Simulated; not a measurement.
# Knight shifts in TiPd3

Wanted: spin susceptibility and spin part of the Knight shift of TiPd3, from the response to a Zeeman field.

Method: DFT, PBE, plane-wave PAW, default files (PAW set soft_2), collinear spin, scalar-relativistic.

## 1. The structure

It takes space group Pm-3m (No. 221, cubic). Conventional cell: a = 3.820 Å, b = 3.820 Å, c = 3.820 Å, α = 90.00°, β = 90.00°, γ = 90.00°. Nearest to Pd lie 8 Pd at 2.70 Å and 4 Ti at 2.70 Å. Nearest to Ti lie 12 Pd at 2.70 Å. Farther neighbours are not listed.

The cell is an entry of the Crystallography Open Database; it need not be the form that is stable at ambient conditions.

## 2. The crystal in a Zeeman field

A field acting on the spins alone polarises the electrons at the Fermi level, and through exchange the cores. The spin density that this leaves at a nucleus gives the contact field (2μ₀/3) μB ρ_s, and its ratio to B is the isotropic contact shift K; the spin-dipolar anisotropy is not included. The field, 200 T, is far above laboratory fields so that the moment stands clear of numerical noise; it splits the spins by 23 meV, against a smearing of 70 meV. The net moment comes from states near the Fermi level, so the mesh must be dense.

input.yaml

```yaml
crystal:
  lattice:
    - [3.82, 0.0, 0.0]
    - [0.0, 3.82, 0.0]
    - [0.0, 0.0, 3.82]
  atoms:
    - { symbol: Pd, position: [0.5, 0.5, 0.0] }
    - { symbol: Pd, position: [0.5, 0.0, 0.5] }
    - { symbol: Pd, position: [0.0, 0.5, 0.5] }
    - { symbol: Ti, position: [0.0, 0.0, 0.0] }
kpoints:
  mp_grid: { grid: [11, 11, 11] }
scf:
  lower_state_search: "off"
  occupations: { method: fermi_dirac, width: 0.07 }
  convergence: { dr2_threshold: 1.0e-10 }
hamiltonian:
  xc: pbe
output:
  efg:
    contact_densities: true
    quadrupole_moments_barn: { Pd: 0.66, Ti: 0.302 }
  forces: false
  dos: { de: 0.02 }
  write_density: true
  write_potential: true
  elf: true
  volumetric_format: npy
magnetization:
  spin_polarized: true
  magnetic_field: 200
```

Launch:

```sh
$ dft run input.yaml --threads 4 --pin off --max-ram 8192MiB --backend cpu --events-out ev --progress --plain --runs-dir out
```

Numbers of over 12 decimals in the logs are rounded to 6 here.

Log:

```text
[a pick of lines, long numbers rounded; other set-up, energy and force rows are left out]
Functional definition: PBE
Basis set: ecut = 420 eV, 1045 PW (Γ)
Symmetry: 48 space group operations
k-points: 56 of 1331
SCF iter   1: F=—  HF=-23445.060283 eV  |F-HF|=—  |Δ(HF+E_count)|=         —  Δρ=2.99e-1 (↑2.98e-1 ↓2.99e-1)  dr2=3.47e2  dr2_m=5.47e-4  M=0.061 μB ∫|m|=0.061 μB  β_m=1.00  ethr=3.10e-3  ⟨swp⟩=5.6  Hψ=15734  notcnv=0  defer=2
preconditioner: auto → Kerker (q_TF=auto, 2.806 Å⁻¹)  [metal: Δε(μ)=0.006 eV  Ē_g=5.988 eV  σ=0.070 eV  W_gap=0.02  n_scr=18 (ndim 8)  ℏωp=29.0 eV  f_vac=0.000  D(μ)=5.26/eV (n_scr^D=80)]
SCF iter   2: F=—  HF=-23424.908347 eV  |F-HF|=—  |Δ(HF+E_count)|=    2.02e1  Δρ=8.91e-2 (↑8.91e-2 ↓8.90e-2)  dr2=1.77e1  dr2_m=4.29e-4  M=0.008 μB ∫|m|=0.008 μB  β_m=0.30  ethr=3.10e-3  ⟨swp⟩=4.1  Hψ=11408  notcnv=0  defer=4
SCF iter   3: F=—  HF=-23422.187749 eV  |F-HF|=—  |Δ(HF+E_count)|=    2.72e0  Δρ=5.80e-2 (↑5.80e-2 ↓5.78e-2)  dr2=7.25e0  dr2_m=2.06e-4  M=0.008 μB ∫|m|=0.009 μB  β_m=0.30  ethr=3.10e-3  ⟨swp⟩=3.1  Hψ=9991  notcnv=0  defer=81
SCF iter   4: F=—  HF=-23428.104551 eV  |F-HF|=—  |Δ(HF+E_count)|=    5.92e0  Δρ=2.22e-1 (↑2.22e-1 ↓2.21e-1)  dr2=1.73e2  dr2_m=4.92e-4  M=0.078 μB ∫|m|=0.078 μB  β_m=1.00  ethr=3.10e-3  ⟨swp⟩=3.9  Hψ=11906  notcnv=0  defer=53
SCF iter   5: F=—  HF=-23421.015046 eV  |F-HF|=—  |Δ(HF+E_count)|=    7.09e0  Δρ=3.30e-2 (↑3.28e-2 ↓3.30e-2)  dr2=3.33e0  dr2_m=5.71e-4  M=0.015 μB ∫|m|=0.015 μB  β_m=0.30  ethr=3.10e-3  ⟨swp⟩=3.9  Hψ=10782  notcnv=0  defer=4
SCF iter   6: F=—  HF=-23415.149232 eV  |F-HF|=—  |Δ(HF+E_count)|=    5.87e0  Δρ=1.39e-1 (↑1.39e-1 ↓9.39e-2)  dr2=1.67e1  dr2_m=5.05e0  M=5.780 μB ∫|m|=5.780 μB  ethr=3.10e-3  ⟨swp⟩=2.3  Hψ=8046  notcnv=0
SCF iter   7: F=—  HF=-23419.154915 eV  |F-HF|=—  |Δ(HF+E_count)|=         —  Δρ=7.78e-2 (↑7.03e-2 ↓7.78e-2)  dr2=9.10e-1  dr2_m=2.67e0  M=1.211 μB ∫|m|=1.371 μB  β_m=0.30  ethr=3.10e-3  ⟨swp⟩=2.0  Hψ=5868  notcnv=0  defer=53
SCF iter   8: F=—  HF=-23419.688208 eV  |F-HF|=—  |Δ(HF+E_count)|=   5.33e-1  Δρ=6.84e-2 (↑6.84e-2 ↓6.66e-2)  dr2=2.77e-1  dr2_m=2.29e0  M=0.379 μB ∫|m|=0.739 μB  β_m=0.30  ethr=1.38e-3  ⟨swp⟩=2.3  Hψ=5559  notcnv=0  defer=53
SCF iter   9: F=—  HF=-23420.069616 eV  |F-HF|=—  |Δ(HF+E_count)|=   3.81e-1  Δρ=5.11e-2 (↑5.11e-2 ↓4.86e-2)  dr2=9.46e-2  dr2_m=1.26e0  M=0.245 μB ∫|m|=0.645 μB  β_m=0.30  ethr=4.20e-4  ⟨swp⟩=2.2  Hψ=5484  notcnv=0  defer=56
SCF iter  10: F=—  HF=-23420.284534 eV  |F-HF|=—  |Δ(HF+E_count)|=   2.15e-1  Δρ=3.59e-2 (↑3.59e-2 ↓3.58e-2)  dr2=5.56e-3  dr2_m=6.53e-1  M=0.213 μB ∫|m|=0.583 μB  β_m=0.30  ethr=1.43e-4  ⟨swp⟩=2.1  Hψ=5991  notcnv=0  defer=49
[...]
SCF iter  15: F=—  HF=-23420.559044 eV  |F-HF|=—  |Δ(HF+E_count)|=   2.60e-3  Δρ=7.25e-4 (↑5.63e-4 ↓7.25e-4)  dr2=4.05e-5  dr2_m=2.06e-4  M=0.038 μB ∫|m|=0.062 μB  β_m=0.89  ethr=3.43e-7  ⟨swp⟩=2.3  Hψ=8562  notcnv=0  defer=7
SCF iter  16: F=—  HF=-23420.559229 eV  |F-HF|=—  |Δ(HF+E_count)|=   1.85e-4  Δρ=1.02e-4 (↑8.85e-5 ↓1.02e-4)  dr2=1.15e-5  dr2_m=2.05e-6  M=0.025 μB ∫|m|=0.029 μB  β_m=0.82  ethr=6.14e-8  ⟨swp⟩=2.1  Hψ=8199  notcnv=0  defer=7
SCF iter  17: F=—  HF=-23420.559174 eV  |F-HF|=—  |Δ(HF+E_count)|=         —  Δρ=3.37e-4 (↑3.37e-4 ↓3.32e-4)  dr2=1.91e-7  dr2_m=5.72e-5  M=0.014 μB ∫|m|=0.014 μB  β_m=0.82  ethr=1.74e-8  ⟨swp⟩=5.8  Hψ=12436  notcnv=0
SCF iter  18: F=—  HF=-23420.559208 eV  |F-HF|=—  |Δ(HF+E_count)|=   3.48e-5  Δρ=2.11e-4 (↑1.96e-4 ↓2.11e-4)  dr2=4.00e-7  dr2_m=2.11e-5  M=0.018 μB ∫|m|=0.018 μB  β_m=0.78  ethr=2.90e-10  ⟨swp⟩=2.1  Hψ=9117  notcnv=0
SCF iter  19: F=—  HF=-23420.559229 eV  |F-HF|=—  |Δ(HF+E_count)|=   2.07e-5  Δρ=1.12e-4 (↑1.12e-4 ↓2.68e-5)  dr2=8.60e-6  dr2_m=2.09e-6  M=0.022 μB ∫|m|=0.023 μB  β_m=0.88  ethr=2.90e-10  ⟨swp⟩=3.0  Hψ=10353  notcnv=0
SCF iter  20: F=—  HF=-23420.559231 eV  |F-HF|=—  |Δ(HF+E_count)|=   1.69e-6  Δρ=6.36e-5 (↑1.90e-5 ↓6.36e-5)  dr2=5.45e-6  dr2_m=2.99e-7  M=0.023 μB ∫|m|=0.025 μB  β_m=0.83  ethr=2.90e-10  ⟨swp⟩=2.6  Hψ=9430  notcnv=0
SCF iter  21: F=—  HF=-23420.559231 eV  |F-HF|=—  |Δ(HF+E_count)|=   2.95e-7  Δρ=2.33e-5 (↑5.61e-6 ↓2.33e-5)  dr2=6.32e-7  dr2_m=4.61e-8  M=0.023 μB ∫|m|=0.026 μB  β_m=0.79  ethr=2.90e-10  ⟨swp⟩=2.0  Hψ=8160  notcnv=0
SCF iter  22: F=—  HF=-23420.559231 eV  |F-HF|=—  |Δ(HF+E_count)|=   3.06e-8  Δρ=4.63e-6 (↑6.38e-7 ↓4.63e-6)  dr2=1.92e-8  dr2_m=2.53e-9  M=0.023 μB ∫|m|=0.026 μB  β_m=0.89  ethr=2.90e-10  ⟨swp⟩=2.0  Hψ=7062  notcnv=0
SCF iter  23: F=—  HF=-23420.559231 eV  |F-HF|=—  |Δ(HF+E_count)|=  2.76e-10  Δρ=5.72e-7 (↑1.57e-7 ↓5.72e-7)  dr2=2.32e-10  dr2_m=5.35e-11  M=0.023 μB ∫|m|=0.026 μB  β_m=0.95  ethr=2.91e-11  ⟨swp⟩=1.6  Hψ=5341  notcnv=0
SCF iter  24: F=-23420.559231 eV  HF=-23420.559231 eV  |F-HF|=7.28e-12  |Δ(HF+E_count)|=  2.91e-11  Δρ=2.17e-8 (↑1.95e-8 ↓2.17e-8)  dr2=1.50e-13  dr2_m=1.89e-13  M=0.023 μB ∫|m|=0.026 μB  ethr=1.00e-12  ⟨swp⟩=2.6  Hψ=9242  notcnv=0
SCF converged after 24 iterations
Magnetization: 0.0235 μB (33.0117 up, 32.9883 down)
Absolute magnetization: 0.0264 μB (∫|ρ↑−ρ↓|, with the PAW one-centre terms)
Per-site moments (μB) at R_I (Å): [(-0.000100056, 1.114224), (-0.000100056, 1.114224), (-0.000100056, 1.114224), (0.019940, 1.114224)]
Free energy (F): -23420.559231 eV
Fermi energy:    21.272800 eV
--- PAW observables at the nuclei: V_zz in 10²¹ V/m², potentials from the cell's mean, atoms counted from 1 ---
  atom   1  Pd V_zz =    -8.388721   η = 0.0000   by run symmetry: allowed   C_q = -133.8733 MHz
            electrostatic potential = -7255.956505 V   contact ρ = 865675.220496 e/Å³   contact ρ_s (e/Å³): all electrons -0.013571, valence -0.014425
  atom   2  Pd V_zz =    -8.388721   η = 0.0000   by run symmetry: allowed   C_q = -133.8733 MHz
            electrostatic potential = -7255.956505 V   contact ρ = 865675.220496 e/Å³   contact ρ_s (e/Å³): all electrons -0.013571, valence -0.014425
  atom   3  Pd V_zz =    -8.388721   η = 0.0000   by run symmetry: allowed   C_q = -133.8733 MHz
            electrostatic potential = -7255.956505 V   contact ρ = 865675.220496 e/Å³   contact ρ_s (e/Å³): all electrons -0.013571, valence -0.014425
  atom   4  Ti V_zz =    +0.000000   η = 0.0000   by run symmetry: forbidden   C_q = +0.0000 MHz
            electrostatic potential = -2538.831313 V   contact ρ = 56792.083811 e/Å³   contact ρ_s (e/Å³): all electrons -0.011633, valence +0.028955
--- Band table (eV; the first three rows and the last of 112) ---
  k-point 0 ↑: bands = ["-64.0206", "-63.9501", "-63.9501", "-36.8271", "-29.8885", "-29.8885", "-29.8885", "-29.7318", "-29.7318", "-29.7318", "-29.5059", "-29.5059", "-29.5059", "-13.0604", "-13.0604", "-13.0604", "12.9481", "14.5619", "14.8047", "14.8047", "15.0873", "15.0873", "15.0873", "17.7119", "17.7119", "17.7119", "19.3462", "19.3462", "20.1368", "20.6614", "20.6614", "20.6614", "22.4991", "22.4991", "23.1619", "23.1619", "23.1619", "23.7915", "23.7915", "23.7915", "31.6773"]
  k-point 1 ↑: bands = ["-64.0194", "-63.9513", "-63.9501", "-36.8272", "-29.8847", "-29.8847", "-29.8826", "-29.7329", "-29.7329", "-29.7322", "-29.5122", "-29.5086", "-29.5086", "-13.0632", "-13.0609", "-13.0609", "13.0550", "14.6255", "14.8523", "14.8833", "15.1259", "15.1490", "15.1490", "17.6552", "17.7435", "17.7435", "19.2740", "19.3580", "20.0659", "20.3986", "20.3986", "20.6616", "22.3524", "22.4467", "22.7242", "22.7242", "23.1567", "23.4339", "24.4617", "24.4617", "31.6334"]
  k-point 2 ↑: bands = ["-64.0157", "-63.9550", "-63.9500", "-36.8275", "-29.8739", "-29.8739", "-29.8654", "-29.7364", "-29.7364", "-29.7331", "-29.5304", "-29.5161", "-29.5161", "-13.0706", "-13.0622", "-13.0622", "13.3670", "14.8068", "14.9846", "15.1103", "15.2385", "15.3325", "15.3325", "17.4944", "17.8272", "17.8272", "19.0691", "19.3859", "19.7753", "19.7753", "19.8589", "20.6622", "21.7476", "22.2194", "22.2194", "22.3078", "22.8062", "23.1433", "25.5353", "25.5353", "31.5034"]
  k-point 55 ↓: bands = ["-63.9513", "-63.9498", "-63.9498", "-36.7814", "-29.8855", "-29.8843", "-29.8843", "-29.8703", "-29.5954", "-29.5954", "-29.5945", "-29.4467", "-29.4467", "-13.0327", "-13.0318", "-13.0318", "14.8297", "14.9886", "15.0354", "15.0354", "17.0449", "17.0449", "17.1138", "17.7367", "17.8396", "17.8396", "18.1706", "18.1706", "19.9490", "19.9490", "20.2813", "20.8308", "21.1114", "21.4520", "21.4520", "22.3093", "22.3093", "22.7688", "22.9067", "22.9067", "28.5556"]
```

It took 7 s on 4 threads of AMD EPYC 7B13 (Zen 3), shared host; peak memory 0.58 GiB; 26 s of CPU time.

The moment is 0.0235 μB a cell, a spin susceptibility of 16.4 × 10⁻⁶ emu per mole of atoms. With 7.769 T for 1 e/Å³:

| site | nucleus | contact shift (ppm) | from valence states | rest (mostly cores) |
| --- | --- | --- | --- | --- |
| Pd | 105Pd | -527 | -560 | 33 |
| Ti | 47Ti | -452 | 1120 | -1580 |

The split depends on the files: semicore shells that they treat as valence count in the first part.

Spin density in the ac plane at fractional y = 0.000, with atoms of Pd and Ti within 0.2 Å of it.

Ten even steps from '_' (-0.07 × 1e-2 e/Å³) to '@' (1.76 × 1e-2 e/Å³), each cell a mean:
```
%%**::________________..--**
----::..______________..::--
......__________________....
____________________________
____________________________
____________________________
____________________________
____________________________
____________________________
____________________________
__....__________________..__
::::....______________..::::
##++::..______________..--**
@@##::________________..--%%
```
Columns run along a (3.8 Å), rows up along c (3.8 Å). Atoms in or near the plane, at fractional coordinates: Pd at (0.50, 0.50), Ti at (0.00, 0.00).

## 3. Is the response linear?

The shift is a ratio that holds only while the moment grows in step with the field, so the field is doubled.

Edit input.yaml of step 2 so:

```diff
@@ -23,9 +23,4 @@
   forces: false
-  dos: { de: 0.02 }
-  write_density: true
-  write_potential: true
-  elf: true
-  volumetric_format: npy
 magnetization:
   spin_polarized: true
-  magnetic_field: 200
+  magnetic_field: 400
```

Log:

```text
[a pick of lines, long numbers rounded; other set-up, energy and force rows are left out]
[...]
Basis set: ecut = 420 eV, 1045 PW (Γ)
Symmetry: 48 space group operations
k-points: 56 of 1331
[...]
SCF converged after 21 iterations
Magnetization: 0.0453 μB (33.0227 up, 32.9773 down)
Absolute magnetization: 0.0509 μB (∫|ρ↑−ρ↓|, with the PAW one-centre terms)
Per-site moments (μB) at R_I (Å): [(-0.000195581, 1.114224), (-0.000195581, 1.114224), (-0.000195581, 1.114224), (0.038498, 1.114224)]
Free energy (F): -23420.559631 eV
Fermi energy:    21.269064 eV
[...]
atom   1  Pd V_zz =    -8.390007   η = 0.0000   by run symmetry: allowed   C_q = -133.8939 MHz
[...]
atom   2  Pd V_zz =    -8.390007   η = 0.0000   by run symmetry: allowed   C_q = -133.8939 MHz
[...]
atom   3  Pd V_zz =    -8.390007   η = 0.0000   by run symmetry: allowed   C_q = -133.8939 MHz
[...]
atom   4  Ti V_zz =    +0.000000   η = 0.0000   by run symmetry: forbidden   C_q = +0.0000 MHz
[...]
```

Wall time 5.9 s (4 threads); peak memory 0.56 GiB; 21 s of CPU time.

The moment goes from 0.0235 to 0.0453 μB, a factor of 1.93, and the shift of Pd from -527 to -508 ppm. The response is not linear at these fields: Pd moves by +19 ppm, so the values depend on the field used.

## 4. Other settings

Each row names what differs in the settings from the first run, the PAW files staying the same unless named (PBE, default files (PAW set soft_2), mesh 11×11×11, fermi dirac smearing of 0.07 eV, cutoff 420 eV, 200 T). Shifts in ppm; times on 4 threads of AMD EPYC 7B13 (Zen 3), shared host.

| run | time | χ_s (10⁻⁶ emu/mol) | Pd | Ti |
| --- | --- | --- | --- | --- |
| first run | 7 s | 16.4 | -527 | -452 |
| LDA | 6.2 s | 14.5 | -245 | -418 |
| JTH files, cutoff 1230 eV | 21 s | 16.8 | -563 | -515 |
| fermi dirac 0.1 eV | 6.5 s | 14.3 | -418 | -366 |

## 5. What came out

| Property | Result |
| --- | --- |
| 105Pd contact shift | -527 ppm |
| 47Ti contact shift | -452 ppm |
| spin susceptibility | 16.4 × 10⁻⁶ emu per mole of atoms |

The spin part of the Knight shift is -527 ppm on Pd and -452 ppm on Ti in the first run. For its size, with shifts under 60 ppm counted as 60, Pd moves most with the settings. Widening the smearing to 0.1 eV changes the shift of Pd by +109 ppm. No row of the table has a finer mesh on this cell, so the value may still hold a sampling error. Another functional changes the shift of Pd by +282 ppm (LDA). Other files change the shift of Pd by -36 ppm (JTH files, with their own cutoff). Over the rows of this table on the first cell the shift spans -563 to -245 ppm on Pd and -515 to -366 ppm on Ti. On Ti the cores give a negative part that outweighs the valence part, as is usual where d states carry the induced moment. 1 further run of this session (failed, refused or on trial settings) is not shown. The orbital shift is left out; on d- and f-block metals such as Pd and Ti it can be large.

[Logs are printed without paths, hosts, clocks, repeated set-up lines and the standing remarks that a program may print on its own settings, such as how far it seeks lower states.]

[Hosts, paths, dates, database ids (printed as entryN), source tags and the programs' standing remarks are cut or masked in the printed files.]
